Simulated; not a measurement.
# Angle-resolved view of bilayer T-PtS2, part 2 of 2

Aim: the bands that angle-resolved photoemission would see on bilayer T-PtS2, and the vacuum level.

DFT, PBEsol, plane-wave PAW, default files, scalar-relativistic (the session's first sound run).

So far, gap on the k-mesh (eV): step 2 (relaxing the atoms) 0.958.

**3. Bands by layer (continued)**

Shapes are the site's partial DOS without matrix elements, which overweights lines from ligand s bands. The intensity by emission energy less the core level's binding energy, zero at the valence-band maximum; read off at these points; values in % of the unpolarised maximum:

```tsv
emission energy less the core level's binding energy (eV)	S K-beta	S K-beta, E along x	S K-beta, E along y	S K-beta, E along z	S L2,3	Pt L-beta5
-17.0	0.953	0.863	0.863	1.14	6.27	8.94
-16.0	1.52	1.29	1.29	1.98	15.7	10.9
-15.0	2.63	2.12	2.12	3.65	39.2	13.4
-14.0	3.67	2.86	2.86	5.27	81.7	16.2
-13.0	3.47	2.71	2.71	4.98	87.3	19.0
-12.0	2.80	2.57	2.57	3.26	27.7	22.2
-11.0	3.23	3.31	3.31	3.06	9.11	26.8
-10.0	4.92	5.27	5.27	4.22	4.59	34.0
-9.0	9.98	11.0	11.0	8.04	3.03	44.9
-8.0	29.7	33.0	33.0	23.1	3.39	59.6
-7.0	63.5	72.5	72.5	45.5	5.84	75.8
-6.4	70.8	81.2	81.2	50.1	7.73	84.5
-6.0	69.3	77.0	77.0	54.0	9.57	89.6
-5.0	66.2	66.9	66.9	64.8	11.6	98.1
-4.0	55.8	58.6	58.6	50.2	6.57	99.6
-3.0	70.3	67.9	67.9	75.0	8.43	93.0
-2.0	97.0	80.3	80.3	130	5.36	79.2
-1.7	99.9	82.8	82.8	134	4.54	74.2
-1.0	72.1	58.5	58.5	99.3	2.47	62.1
0.0	21.3	16.1	16.1	31.5	1.19	46.0
1.0	6.46	5.38	5.38	8.62	0.389	33.5
```

The spectra weight each projected shell by its atomic cross section (Dirac–Hartree–Slater) and angular factor, for linear light with the analyser at 54.7° from the polarisation. Broadening, on top of any smearing of the DOS itself: a Gaussian of 0.35 eV and a Lorentzian of 0.1 eV plus 0.08 times the binding energy (full widths), Fermi edge at 20 K. Each atom is damped by exp[−depth/(λ cos θ)], θ = 0° from the normal, λ from the universal curve. Curves are cut 10 eV under the photon energy, above any shell that the free atom's threshold puts out of reach, or at the lower edge of the window: 11.2 eV at 21.2 eV, 17.6 eV at 150 eV, 17.6 eV at 1486.7 eV and 17.6 eV at 5950 eV. A star in tables and legends marks shells that hold the states left over by the projection (1.1 % of the filled ones), a stand-in for orbitals that the files don't project on. Dipole terms alone, which is rough above 3 keV; no background, satellites or final-state effects.

Share of each shell in the spectrum's area (%), by photon energy:

```tsv
shell	21.2 eV	150 eV	1486.7 eV	5950 eV
S 3s	0.0	23.0	14.3	13.9
S 3p	23.6	58.0	8.8	2.5
Pt 6s	0.1	0.4	0.8	2.1
Pt 5d	76.2	18.5	76.0	81.3
```

Cross sections used, in Mb an electron:

```tsv
shell	21.2 eV	150 eV	1486.7 eV	5950 eV
S 3s	-	0.067	9.8e-4	3.4e-5
S 3p	1.1	0.071	2.5e-4	2.5e-6
Pt 6s	0.067	0.0059	2.6e-4	2.4e-5
Pt 5d	3.6	0.023	0.0022	8.3e-5
```

Regions along c: top from 12.7 to 18.6 Å, middle from 9.2 to 12.7 Å.

States with weight above 0.08 nearest the zero at K of the zone, within the window kept, -7.7 to 5.2 eV (levels that the program groups as degenerate share a row):

```tsv
E (eV)	weight, total	weight, top	weight, middle
-4.68	2.00	0.86	0.41
-4.53	2.00	0.78	0.59
-4.10	1.00	0.34	0.33
-3.70	1.00	0.43	0.23
-3.67	1.00	0.44	0.22
-2.79	1.00	0.27	0.50
-2.12	2.00	0.81	0.56
-1.66	2.00	0.86	0.42
0.77	2.00	0.83	0.52
2.00	2.00	0.68	0.79
```

States with weight above 0.08 nearest the zero at Γ of the zone, within the window kept, -7.7 to 5.2 eV (levels that the program groups as degenerate share a row):

```tsv
E (eV)	weight, total	weight, top	weight, middle
-4.06	2.00	0.89	0.47
-2.52	1.00	0.31	0.45
-1.86	1.00	0.42	0.20
-1.85	1.00	0.41	0.22
-1.72	2.00	0.52	1.02
-1.29	2.00	0.62	0.82
-0.19	1.00	0.23	0.59
1.76	2.00	0.71	0.65
2.55	2.00	0.68	0.72
3.96	1.00	0.30	0.46
```

States with weight above 0.08 nearest the zero at M of the zone, within the window kept, -7.7 to 5.2 eV (levels that the program groups as degenerate share a row):

```tsv
E (eV)	weight, total	weight, top	weight, middle
-3.28	1.00	0.45	0.19
-3.18	1.00	0.44	0.21
-2.99	1.00	0.34	0.39
-2.84	1.00	0.44	0.21
-2.69	1.00	0.46	0.14
-1.66	1.00	0.25	0.56
1.44	1.00	0.35	0.36
1.48	1.00	0.39	0.29
2.10	1.00	0.41	0.26
2.48	1.00	0.34	0.38
```

The largest force component on a free atom is 0.138 eV/Å. The relaxation held a dispersion term that this run leaves out, so the two needn't agree; the term doesn't enter the levels.

**4. With spin–orbit coupling**

This step: DFT, PBEsol, plane-wave PAW, default files, with spin-orbit coupling.

Spin–orbit coupling splits and shifts levels of heavy atoms, so the bands are solved again with spinors.

input.yaml reads:

```yaml
crystal:
  lattice:
    - [3.5432000002, 0.0, 0.0]
    - [-1.7716000001, 3.0685012108, 0.0]
    - [0.0, 0.0, 22.3264152]
  atoms:
    - { symbol: S, position: [0.3333333333, 0.6666666667, 0.6536181717] }
    - { symbol: Pt, position: [0.0, 0.0, 0.5988267476] }
    - { symbol: S, position: [0.6666666667, 0.3333333333, 0.5456447312] }
    - { symbol: S, position: [0.3333333333, 0.6666666667, 0.4543552688] }
    - { symbol: Pt, position: [0.0, 0.0, 0.4011732524] }
    - { symbol: S, position: [0.6666666667, 0.3333333333, 0.3463818283] }
kpoints:
  mp_grid: { grid: [12, 12, 1] }
  band_path:
    path:
      - [0.3333333333333, 0.3333333333333, 0.0]
      - [0.0, 0.0, 0.0]
      - [0.5, 0.0, 0.0]
      - [0.3333333333333, 0.3333333333333, 0.0]
    npoints: 20
scf:
  occupations: { method: fermi_dirac, width: 0.02 }
  n_extra_bands: 16
hamiltonian:
  xc: pbesol
  pseudopotentials: { kind: paw_fr }
output:
  forces: true
  write_potential: true
  volumetric_format: []
  fatbands: true
magnetization:
  noncollinear: true
  spin_orbit: true
```

On the command line:

```sh
> dft run input.yaml --threads 4 --pin off --max-ram 10240MiB --backend cpu --events-out ev --progress --plain --runs-dir out
```

Run time: 90 s. Hardware: 4 threads of Intel Xeon 6975P-C (Granite Rapids), shared host; peak memory 1.9 GiB; 5.9 min of CPU time.

This step gave:

```yaml
free_energy: -28377.6120 eV
fermi_energy: 2.423 eV
gap_on_the_k_mesh: 0.6972 eV
gap_on_the_path: 0.5808 eV
least_direct_gap_on_the_path: 1.046 eV
valence_top_on_path: 0.0071 eV
ionisation_potential_upper_face: 5.356 eV
upper_vacuum_level_less_the_lowest_empty_level_kohn_sham_affinity: 4.775 eV
ionisation_potential_lower_face: 5.356 eV
```

Electronic bands along the path, in eV, zero at the valence-band maximum; v1 is the highest filled band, c1 the lowest empty one:

```tsv
point	v4	v3	v2	v1	c1	c2	c3	c4
K	-1.75	-1.75	-1.56	-1.56	0.72	0.72	0.89	0.89
halfway	-1.19	-1.19	-0.75	-0.75	0.79	0.79	1.19	1.19
Γ	-1.19	-1.19	-0.19	-0.19	1.64	1.64	1.90	1.90
halfway	-1.18	-1.18	-0.70	-0.70	0.70	0.70	1.27	1.27
M	-2.51	-2.51	-1.65	-1.65	1.44	1.44	1.51	1.51
halfway	-1.85	-1.85	-1.45	-1.45	1.12	1.12	1.34	1.34
K	-1.75	-1.75	-1.56	-1.56	0.72	0.72	0.89	0.89
```

The two runs compared:

```tsv
quantity	this run	base run	difference
ionisation potential, upper face (eV)	5.3562	5.3519	0.00430
upper vacuum level less the lowest empty level (Kohn–Sham affinity) (eV)	4.7752	4.8139	-0.0387
gap on the path (eV)	0.5808	0.538	0.0428
gap on the k-mesh (eV)	0.69722	0.65250	0.0447
```

One result that differs is the gap on the path, 0.581 eV against 0.538 eV.

**5. What came out**

* ionisation potential: 5.35 eV
* electron affinity (Kohn–Sham): 4.81 eV

What this shows: The valence top of bilayer T-PtS2 lies 5.35 eV below the vacuum and the lowest empty level 4.81 eV without spin–orbit coupling (5.36 and 4.78 eV with it). The gap on the path is indirect, between two points on the line from K to Γ; with spin–orbit coupling it is indirect, between two points on the line from K to Γ, 0.58 eV. At 21.2 eV the valence spectrum has its highest listed peaks within 10.8 eV at 1.8 eV (Pt 5d), 3.2 eV (Pt 5d), 4.6 eV (Pt 5d) and 6.5 eV (Pt 5d). At 1486.7 eV the valence spectrum has its highest listed peaks within 13 eV at 1.9 eV (Pt 5d), 3.3 eV (Pt 5d), 4.6 eV (Pt 5d) and 6.5 eV (Pt 5d). The shell named is the one with most of the intensity, cross sections included, not always the one with most states there. With spin-orbit coupling on, the ionisation potential stays within 0.02 eV. The in-plane lattice is the parent's, not this functional's own, and band edges are sensitive to such strain. Where the k-mesh misses a band edge that the path finds, ionisation potential and affinity are moved to the path's edges (steps: bands and soc). The affinity uses the Kohn–Sham gap, which is too small, so the true affinity is lower and the true ionisation potential usually higher.

[Logs are printed without paths, hosts, clocks, repeated set-up lines and the standing remarks that a program may print on its own settings, such as how far it seeks lower states.]

[Hosts, paths, dates, database ids (printed as entryN), source tags and the programs' standing remarks are cut or masked in the printed files.]

[Maps of the electrostatic potential energy from the program leave out the sawtooth potential of an applied field or a dipole correction, so their vacuum need not be flat; work functions include it.]
